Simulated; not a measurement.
# TiGa (P4/mmm): coupling and resistivity against added charge, part 4 of 4

Aim: follow the density of states, λ and the resistivity of TiGa (P4/mmm) as electrons are added or removed on a uniform background. The first relaxation steps of the session are not shown, so no cell shown is the starting entry, unless a step says so.

DFT PBEsol, scalar-relativistic, plane waves, PAW; PAW set soft_1.

So far, coupling constant λ: step 3 (resistivity: q 3×3×2, k 9×9×6, scattering 12×12×8) 0.338; step 5 (added electrons per cell 0.2) 0.356; step 6 (added electrons per cell -0.4) 0.370; step 7 (added electrons per cell 0.4) 0.341; step 8 (added electrons per cell -0.1) 0.339. Also resistivity at 300 K (μΩ cm): step 3 21; step 5 17.4; step 6 28.4; step 7 14.6; step 8 23.1. The relaxed cell has a = 2.773, c = 3.928 Å (conventional setting).

## 9. Resistivity: 0.1 electrons added a cell on a uniform background

Added charge moves the Fermi level through the bands.

input.yaml reads:

```yaml
crystal:
  lattice:
    - [2.7728167024, 0.0, 0.0]
    - [0.0, 2.7728167024, 0.0]
    - [0.0, 0.0, 3.9276135018]
  atoms:
    - { symbol: Ti, position: [0.5, 0.5, 0.5] }
    - { symbol: Ga, position: [0.0, 0.0, 0.0] }
total_charge: -0.1
kpoints:
  mp_grid: { grid: [9, 9, 6] }
hamiltonian:
  xc: pbesol
  pseudopotentials: { kind: paw, paw: { folder: soft_1 }, xc_functional: pbe }
scf:
  occupations: { method: methfessel_paxton, width: 0.2 }
output:
  eigenvalues: true
phonons:
  method: dfpt
  qmesh: [3, 3, 2]
  temperatures: { t_max: 1000, t_step: 50 }
  qpath:
    path:
      - [[0.0, 0.0, 0.0], [0.0, 0.5, 0.0], [0.5, 0.5, 0.0], [0.0, 0.0, 0.0], [0.0, 0.0, 0.5], [0.0, 0.5, 0.5], [0.5, 0.5, 0.5], [0.0, 0.0, 0.5]]
      - [[0.0, 0.5, 0.0], [0.0, 0.5, 0.5]]
      - [[0.5, 0.5, 0.0], [0.5, 0.5, 0.5]]
    npoints: 10
  electrical_resistivity:
    mesh: [12, 12, 8]
    temperatures: [20.0, 50.0, 77.0, 100.0, 150.0, 200.0, 300.0, 400.0, 600.0, 800.0]
```

Launch:

```
dft run input.yaml --threads 4 --pin off --max-ram 12288MiB --backend cpu --events-out ev --progress --plain --runs-dir out
```

Numbers of over 12 decimals in the logs are rounded to 6 here.

The program printed:

```text
[...]
Crystal: 2 atoms, lattice volume = 30.198 Å³
Basis set: ecut = 420 eV, 593 PW (Γ), exchange–correlation on 40×40×54 points (8 copies of the dense FFT grid, shifted against one another)
Bands: 17, of which v1, the nominal top of the filled ones, is band 13 counted from 1 (12 counted from 0)
Symmetry: 16 space group operations
k-points: 60 of 486
[...]
SCF iter   1: F=—  HF=-6217.407399 eV  |F-HF|=—  |Δ(HF+E_count)|=         —  Δρ=6.57e-2  dr2=1.87e0  ethr=3.10e-3  ⟨swp⟩=4.4  Hψ=4119  notcnv=0
[...]
SCF iter  10: F=-6216.764206 eV  HF=-6216.764206 eV  |F-HF|=1.82e-12  |Δ(HF+E_count)|=  2.73e-12  S|Δr|=    0.00e0  Δρ=3.05e-8  dr2=2.43e-13  ethr=1.00e-12  ⟨swp⟩=5.0  Hψ=3864  notcnv=0
SCF 1 converged in 10 iterations: F = -6216.764206 eV  dr2 = 2.43e-13
[...]
SCF iter   1: F=—  HF=-6217.407399 eV  |F-HF|=—  |Δ(HF+E_count)|=         —  Δρ=6.57e-2  dr2=1.87e0  ethr=3.10e-3  ⟨swp⟩=4.4  Hψ=4119  notcnv=0
[...]
SCF iter  10: F=-6216.764206 eV  HF=-6216.764206 eV  |F-HF|=1.82e-12  |Δ(HF+E_count)|=  2.73e-12  S|Δr|=    0.00e0  Δρ=3.02e-8  dr2=2.37e-13  ethr=1.00e-12  ⟨swp⟩=3.0  Hψ=2286  notcnv=0
SCF 2 converged in 10 iterations: F = -6216.764206 eV  dr2 = 2.37e-13
[...]
SCF converged after 10 iterations
[...]
Free energy (F): -6216.764206 eV
[...]
Internal energy: -6216.766335 eV  (E = F + TS)
E sigma→0 (E₀):  -6216.764738 eV
Entropy (-TS):   0.002129 eV (1.065 meV/atom)
Fermi energy:    14.046651 eV
[...]
--- Band table (eV; the first three rows and the last of 60) ---
  k-point 0: bands = [... 9 lower, 3.4914, 12.2593, 13.0954, 13.4691, 16.3503, 16.3503, 17.4398, 20.9026]
  k-point 1: bands = [... 9 lower, 3.7568, 10.9969, 13.1090, 14.0490, 16.1662, 16.1662, 17.4393, 22.0497]
  k-point 2: bands = [... 9 lower, 4.4413, 9.2257, 13.1367, 14.4838, 15.8484, 15.8484, 17.4383, 23.8956]
  k-point 59: bands = [... 9 lower, 10.5036, 11.0571, 11.2712, 14.3417, 16.1972, 17.6549, 17.7797, 18.6986]
[...]
ASR residual: 1.715e-5 → 0.000e0 eV/Å²; symmetrization residual: 1.727e-7 eV/Å²
  ASR residual per site (eV/Å²): 1.57e-5 1.72e-5
  Γ frequencies (cm⁻¹): 0.00 0.00 0.00 200.24 200.24 270.52
--- Phonons (arbitrary-q DFPT): 6 irreducible q on the 3×3×2 mesh ---
[...]
interpolated dispersion: 93 rows × 6 modes
[...]
--- Electrical resistivity: potentials and phonons of a 3×3×2 supercell ---
[...]
at the Fermi level of each mesh (of a tensor a third of its trace):
[...]
12×12×8                     0.6337              5.0391    0.3568    0.4260          19.099
          6×6×4                     0.7122              5.2930    0.4135    0.4768          18.405
  resistivity on the deck's mesh, µΩ·cm:
[...]
20.00     9.5539e-3              no     6.4014e-3     6.4014e-3     1.5859e-2       5.1283e-2         1.3466e-2
     50.00     5.5342e-1              no     3.2273e-1     3.2273e-1      1.0148e0        1.1619e0         5.4501e-1
     77.00      1.9745e0              no      1.1408e0      1.1408e0      3.6419e0        3.0481e0          1.8204e0
    100.00      3.6066e0              no      2.1128e0      2.1128e0      6.5942e0        4.9458e0          3.2661e0
    150.00      7.5313e0              no      4.5329e0      4.5329e0      1.3528e1        9.2778e0          6.7413e0
    200.00      1.1417e1              no      6.9714e0      6.9714e0      2.0309e1        1.3565e1          1.0197e1
    300.00      1.8826e1              no      1.1648e1      1.1648e1      3.3182e1        2.1862e1          1.6819e1
    400.00      2.5931e1              no      1.6177e1      1.6177e1      4.5439e1        2.9886e1          2.3207e1
    600.00      3.9592e1              no      2.5148e1      2.5148e1      6.8482e1        4.5348e1          3.5617e1
    800.00      5.2607e1              no      3.4177e1      3.4177e1      8.9468e1        6.0106e1          4.7640e1
[...]
vibrations of 18 cells: unjudged by the run; compare a larger repeat
[...]
```

The job ended after 2.1 min (4 threads of Arm Neoverse V2, shared host; peak memory 1.8 GiB).

Numbers from this step:

| Item | Value |
| --- | --- |
| zero point energy | 0.07231 eV/cell |
| highest frequency, solved or plainly interpolated | 317 cm⁻¹ |
| Debye temperature (second moment) | 379 K |
| resistivity at 300 K | 18.83 μΩ cm, mean of the axes |
| coupling constant λ | 0.3568 |
| density of states at the Fermi level | 0.6337 states/eV a spin and cell |
| log mean phonon energy ħω_log | 19.1 meV |
| transport coupling constant λ_tr | 0.3205, 0.3205, 0.6371 (xx, yy, zz) |
| Drude plasma energy | 5.385, 5.385, 4.265 eV (xx, yy, zz) |
| resistivity times mean free path | 8.582, 8.582, 12.82 × 10⁻¹⁶ Ω m² (xx, yy, zz) |
| second-moment phonon energy ħω₂ | 22.94 meV, from the broadened α²F curve |
| coupling λ by branch | 0.139, 0.0295, 0.0362, 0.0647, 0.0547, 0.033 (branches by rank of frequency) |

Eliashberg function α²F against phonon energy; read off at these points:

```
phonon energy (meV)      α²F   α²F tr
                2.0        0        0
                3.0   1.8e-4   1.0e-4
                4.0   6.9e-4   4.0e-4
                5.0  0.00172   8.1e-4
                6.0  0.00325  0.00187
                7.0  0.00464  0.00337
                8.0  0.00658  0.00556
                9.0   0.0442   0.0582
               10.0    0.110    0.152
               10.4    0.128    0.177
               11.0    0.122    0.169
               12.0   0.0976    0.132
               13.0   0.0941    0.122
               14.0   0.0871    0.106
               15.0   0.0878    0.101
               16.0   0.0970    0.107
               17.0    0.100    0.116
               18.0    0.102    0.120
               19.0    0.151    0.166
               19.4    0.192    0.201
               20.0    0.173    0.181
               21.0    0.133    0.140
               22.0    0.135    0.172
               23.0    0.131    0.167
               24.0   0.0792   0.0938
               25.0   0.0893    0.109
               26.0    0.107    0.131
               27.0    0.128    0.159
               28.0    0.190    0.240
               28.8    0.203    0.253
               29.0    0.193    0.239
               30.0    0.132    0.157
               31.0    0.141    0.169
               32.0    0.177    0.203
               33.0    0.236    0.261
               33.3    0.275    0.306
               34.0    0.174    0.198
               35.0    0.136    0.145
               36.0    0.135    0.140
               37.0    0.110    0.120
               38.0   0.0408   0.0431
               39.0   0.0205   0.0206
               40.0   0.0097   0.0088
```

Resistivity, by row:

```
T (K)  ρ_xx (μΩ cm)      ρ_yy     ρ_zz  ρ by Ziman's lowest order, mean  ρ by relaxation times, mean  within 2 % of the coarser mesh
   20      0.006401  0.006401  0.01586                          0.05128                      0.01347                              no
   50        0.3227    0.3227    1.015                            1.162                        0.545                              no
   77         1.141     1.141    3.642                            3.048                         1.82                              no
  100         2.113     2.113    6.594                            4.946                        3.266                              no
  150         4.533     4.533    13.53                            9.278                        6.741                              no
  200         6.971     6.971    20.31                            13.56                         10.2                              no
  300         11.65     11.65    33.18                            21.86                        16.82                              no
  400         16.18     16.18    45.44                            29.89                        23.21                              no
  600         25.15     25.15    68.48                            45.35                        35.62                              no
  800         34.18     34.18    89.47                            60.11                        47.64                              no
```

By its own test the run is not converged in the mesh. λ = 0.357 and 18.8 μΩ cm at 300 K, against 0.338 and 21 in the neutral cell (+5.6 % and -10.3 %). By the run's own test λ moves by 16 % between its two finest scattering meshes.

## 10. The variants together

Series, by row:

```csv
run,change,level of theory,method,q mesh or supercell,k mesh,scattering mesh,smearing,volume (Å³/atom),N(E_F) (states/eV/spin),lambda,omega_log (meV),rho 300 K (μΩ cm),core-minutes,wall (s)
b,-,"PBEsol, scalar-relativistic, PAW; PAW set soft_1",dfpt,3x3x2,9x9x6,12x12x8,methfessel_paxton 0.2,15.1,0.6579,0.338,19.68,21,7.6,120
q+0.10,0.2 holes added a cell on a uniform background,"PBEsol, scalar-relativistic, PAW; PAW set soft_1",dfpt,3x3x2,9x9x6,12x12x8,methfessel_paxton 0.2,15.1,0.8071,0.3641,20.04,25.96,7.3,110
q-0.10,0.2 electrons added a cell on a uniform background,"PBEsol, scalar-relativistic, PAW; PAW set soft_1",dfpt,3x3x2,9x9x6,12x12x8,methfessel_paxton 0.2,15.1,0.6189,0.356,19.21,17.35,7.9,120
q+0.20,0.4 holes added a cell on a uniform background,"PBEsol, scalar-relativistic, PAW; PAW set soft_1",dfpt,3x3x2,9x9x6,12x12x8,methfessel_paxton 0.2,15.1,0.9142,0.3696,20.06,28.38,7.2,110
q-0.20,0.4 electrons added a cell on a uniform background,"PBEsol, scalar-relativistic, PAW; PAW set soft_1",dfpt,3x3x2,9x9x6,12x12x8,methfessel_paxton 0.2,15.1,0.5673,0.3408,19.59,14.58,8,130
q+0.05,0.1 holes added a cell on a uniform background,"PBEsol, scalar-relativistic, PAW; PAW set soft_1",dfpt,3x3x2,9x9x6,12x12x8,methfessel_paxton 0.2,15.1,0.7179,0.3385,20.01,23.13,7.4,120
q-0.05,0.1 electrons added a cell on a uniform background,"PBEsol, scalar-relativistic, PAW; PAW set soft_1",dfpt,3x3x2,9x9x6,12x12x8,methfessel_paxton 0.2,15.1,0.6337,0.3568,19.1,18.83,7.9,120
```

## 11. What came out

| Item | Value |
| --- | --- |
| run | PBEsol, q 3×3×2, k 9×9×6, scattering 12×12×8 |
| coupling constant λ | 0.338 |
| log mean phonon energy ħω_log | 19.7 meV |
| states at the Fermi level | 0.658 states/eV/spin/cell |
| resistivity at 300 K | 12.4, 12.4, 38.2 μΩ cm (xx, yy, zz) |
| Drude plasma energy | 5.21, 5.21, 3.89 eV (xx, yy, zz) |
| resistivity times mean free path | 8.69, 8.69, 14.3 × 10⁻¹⁶ Ω m² (xx, yy, zz) |
| change between its two finest scattering meshes | λ 16 %, resistivity at 300 K 9 % |
| time of that run | 2 min |
| -0.4 electrons a cell: N(E_F), λ, ρ(300 K) | 0.914 states/eV a spin, 0.370, 28.4 μΩ cm |
| -0.2 electrons a cell: N(E_F), λ, ρ(300 K) | 0.807 states/eV a spin, 0.364, 26.0 μΩ cm |
| -0.1 electrons a cell: N(E_F), λ, ρ(300 K) | 0.718 states/eV a spin, 0.339, 23.1 μΩ cm |
| +0 electrons a cell: N(E_F), λ, ρ(300 K) | 0.658 states/eV a spin, 0.338, 21 μΩ cm |
| +0.1 electrons a cell: N(E_F), λ, ρ(300 K) | 0.634 states/eV a spin, 0.357, 18.8 μΩ cm |
| +0.2 electrons a cell: N(E_F), λ, ρ(300 K) | 0.619 states/eV a spin, 0.356, 17.4 μΩ cm |
| +0.4 electrons a cell: N(E_F), λ, ρ(300 K) | 0.567 states/eV a spin, 0.341, 14.6 μΩ cm |

In words: Over the 7 runs that ended, ρ(300 K) of TiGa (P4/mmm) spans 14.6 to 28.4 μΩ cm and λ 0.338 to 0.370; the run with 0.4 holes added a cell on a uniform background lies farthest from the median resistivity of 21 (+35 %). The cell is held at the neutral lattice, and the background stands in for dopants, which would also scatter. The coupling is weak (λ = 0.34), so phonons raise the electrons' mass at the Fermi surface by about 34 %, if this value holds on finer meshes. At 800 K the mean free path from ρℓ/ρ falls to about 1.4 nm in the direction where it is shortest, a few atomic spacings, where real metals begin to saturate below the Boltzmann values. By the run's own test λ moves by 16 % between the two scattering meshes. Values of ρ(T) under 50 K rest on the softest modes, mostly interpolated ones, and are the least sure of the table. The high-temperature form ρ = 2π k_B T λ_tr/(ħ ε₀ ω_p²) gives 14.1 μΩ cm along x at 300 K, against 12.4 from the Boltzmann equation. Conduction is anisotropic: the resistivity differs by a factor of 3.1 between the axes. The three lowest branches give 55 % of λ. By the run's own test, which takes the component that moves most, the resistivity at 300 K moves by 9 % between its two finest scattering meshes, so it is not converged. In the run quoted no mode is imaginary at the wavevectors of the 3×3×2 mesh; wavevectors off that mesh are interpolated. Only scattering by harmonic phonons counts; impurities, grain boundaries and thermal expansion are left out. The phonon runs are not spin-polarised. The PAW files were made for PBE; under other functionals the run regenerates their frozen core.

[Logs are printed without paths, hosts, clocks, repeated set-up lines and the standing remarks that a program may print on its own settings, such as how far it seeks lower states.]

[Hosts, paths, dates, database ids (printed as entryN), source tags and the programs' standing remarks are cut or masked in the printed files.]
